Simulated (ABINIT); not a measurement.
A series of runs on Mg2Si (Fm-3m).

```
Mg Si
1.0
     0.00000    3.17500    3.17500
     3.17500    0.00000    3.17500
     3.17500    3.17500    0.00000
Mg Si
2 1
Direct
  0.25000 0.25000 0.25000
  0.75000 0.75000 0.75000
  0.00000 0.00000 0.00000
```

The cell and positions come from the Crystallography Open Database and are kept as given unless a step says otherwise.

One G0W0 run on LDA (4×4×4 mesh, 232 bands, screening to 179.6 eV, Godby-Needs plasmon pole) corrected all points of the mesh. The rows give the highest filled level at some of them and its correction, each set counted from its own valence top. Program: ABINIT 10.8.3.

```csv
k point,LDA level (eV),correction (eV)
"(-0.250, 0.500, 0.250)",-2.674,0.117
"(0.500, 0.500, 0.000)",-1.956,0.058
"(0.500, 0.250, 0.000)",-1.474,0.065
"(0.250, 0.250, 0.000)",-1.265,0.070
"(-0.250, 0.250, 0.000)",-0.814,0.060
"(0.250, 0.000, 0.000)",-0.4374,0.041
Γ,0,0.000
```

Q: Fit the values against the LDA level by a straight line and predict the withheld point, (0.500, 0.000, 0.000) (LDA level = -0.7093). How good is the prediction?

Least squares: the means are x = -1.232 and y = 0.059 eV; Σ(x − x̄)(y − ȳ) = -0.1718 and Σ(x − x̄)² = 4.989, so the slope is -0.03443.

correction: 0.016 −0.0344 x eV, with an r.m.s. residual of 0.014 eV. It predicts 0.041 eV; the run gave 0.039 eV, a miss of −0.002 eV, 2 % of the range of the series. The miss is well under the scatter of the fit, which is partly luck.

A rigid shift has slope zero. Here the highest filled band is squeezed by 3.4 %, and over these points the correction spans 0.12 eV.

Limits: not at the basis limit; mesh may overstate the screening; coarse k mesh.

Measured cost of this study's runs, whether or not they are used above (ABINIT, LDA, Mg2Si, 3 atoms, cutoff 38 Ha), all on 4 MPI ranks of Arm Neoverse V1, shared host:

| run | k-mesh | bands | screening cutoff | frequencies | wall time |
| --- | --- | --- | --- | --- | --- |
| SCF | 6×6×6 | – | – | – | 11 s |
| states at fixed density | 4×4×4 | 240 | – | – | 2.4 min |
| screening | 4×4×4 | 232 | 6.6 Ha | plasmon pole | 2.1 min |
| G0W0 self-energy | 4×4×4 | 232 | 6.6 Ha | plasmon pole | 6.9 min |

Each time is that of one step. Some steps read the files of earlier runs, which need not all be listed here.

[Paths, hosts, dates, memory and timing lines, banners, echoed tables and standing remarks are left out of the program output.]

[Logs are printed without paths, hosts, clocks, repeated set-up lines and the standing remarks that a program may print on its own settings, such as how far it seeks lower states.]

[Runs of the session that timed out or met a known fault of the program may be left out.]

[Hosts, paths, dates, database ids (printed as entryN), source tags and the programs' standing remarks are cut or masked in the printed files.]

[G0W0 gaps are taken among the corrected bands and points alone; a level outside them can change the order at an edge.]

[Where the unnamed code stands beside ABINIT at settings called matched, ABINIT's density can come from a denser mesh and the files from another edition; pairs whose starting gaps differed by over 0.03 eV were left out, so agreement reads better than it is.]
